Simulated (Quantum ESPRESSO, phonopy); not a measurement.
# BAs: highest at Gamma without the LO-TO term against volume, fitted and tested on a withheld row

System: BAs, 1 B and 1 As in the cell, space group F-43m. From the study “BAs (F-43m): a volume series of phonon spectra”.

Method: DFT LDA, scalar-relativistic, plane waves, GBRV ultrasoft pseudopotentials (Quantum ESPRESSO 7.5). Settings shared by all rows: cutoff 40 Ry. The supercell is 8.4 Å across at its narrowest and was not tested against a larger one: only its own wavevectors are exact, and acoustic branches between them, with the entropy at low temperature, can be off.

Results; the value marked ? is withheld:

```
volume (Å³/atom)  highest at Gamma without the LO-TO term (cm⁻¹)
          12.979                                          724.18
           13.18                                          712.95
           13.38                                               ?
          13.581                                          691.43
          13.782                                          681.10
          14.049                                          667.76
```

**Question.** Choose a law, fit it, and give the withheld highest at Gamma without the LO-TO term (volume = 13.38 Å³/atom).

**Law.** A mode with a constant Grüneisen parameter γ obeys ln ω = const − γ ln V, a straight line in u = ln(V/13.581). In symbols, ln ω = c0 + c1 u, with highest at Gamma without the LO-TO term in cm⁻¹.

**Fit.** Least squares on 5 rows: the means are -0.0053478 for u and 6.54416 for ln ω; the sums about the means are Sxx = 0.00417453 and Sxy = -0.00427268. So c1 = Sxy/Sxx = -1.0235 and c0 = 6.54416 − c1 × (-0.0053478) = 6.53869.

```
volume (Å³/atom)          u    ln ω  computed      fit  computed − fit
          12.979  -0.045339  6.5850    724.18  724.219          -0.039
           13.18  -0.029971  6.5694    712.95  712.917           0.033
          13.581          0  6.5388    691.43  691.380           0.050
          13.782   0.014692  6.5237    681.10  681.062           0.038
          14.049   0.033879  6.5039    667.76  667.817          -0.057
```

The slope gives γ = −c1 = 1.02: the frequency falls as the cell expands.

**Prediction.** At volume = 13.38 Å³/atom, u = -0.014911, the fit gives ln ω = 6.5540, so the law predicts 702.013 cm⁻¹. The computed value is 702.03 cm⁻¹, 0.017 above the prediction (under 0.1 % of it). The row lies between fitted rows, so this is an interpolation.

Wall times in the study that this comes from, which may hold more runs than are used here (LDA, BAs, cutoff 40 Ry), on shared hosts:

| program | run | atoms | k-mesh | supercell | hardware | runs | wall time |
| --- | --- | --- | --- | --- | --- | --- | --- |
| Quantum ESPRESSO's pw.x | SCF | 2 | 6×6×6 | – | 8 MPI ranks of Arm Neoverse V2 | 1 | 1.1 s |
| Quantum ESPRESSO's pw.x | cell relaxation | 2 | 10×10×10 | – | 8 MPI ranks of Arm Neoverse V2 | 1 | 4.2 s |
| Quantum ESPRESSO's pw.x | SCF | 2 | 12×12×12 | – | 8 MPI ranks of Arm Neoverse V2 | 6 | 1.8 to 1.9 s each |
| Quantum ESPRESSO's ph.x | phonons by linear response | 2 | 12×12×12 | – | 8 MPI ranks of Arm Neoverse V2 | 6 | 13 to 14 s each |
| Quantum ESPRESSO's pw.x | SCF | 54 in the unit cell | 3×3×3 | 3×3×3 | 4 MPI ranks of Arm Neoverse V2 | 7 | 11 to 12 min each |

Each time is that of one step. Some steps read the files of earlier runs, which need not all be listed here.

[Logs are printed without paths, hosts, clocks, repeated set-up lines and the standing remarks that a program may print on its own settings, such as how far it seeks lower states.]

[Hosts, paths, dates, database ids (printed as entryN), source tags and the programs' standing remarks are cut or masked in the printed files.]

[A step with changed settings may run another functional than the one named; its input shows which.]
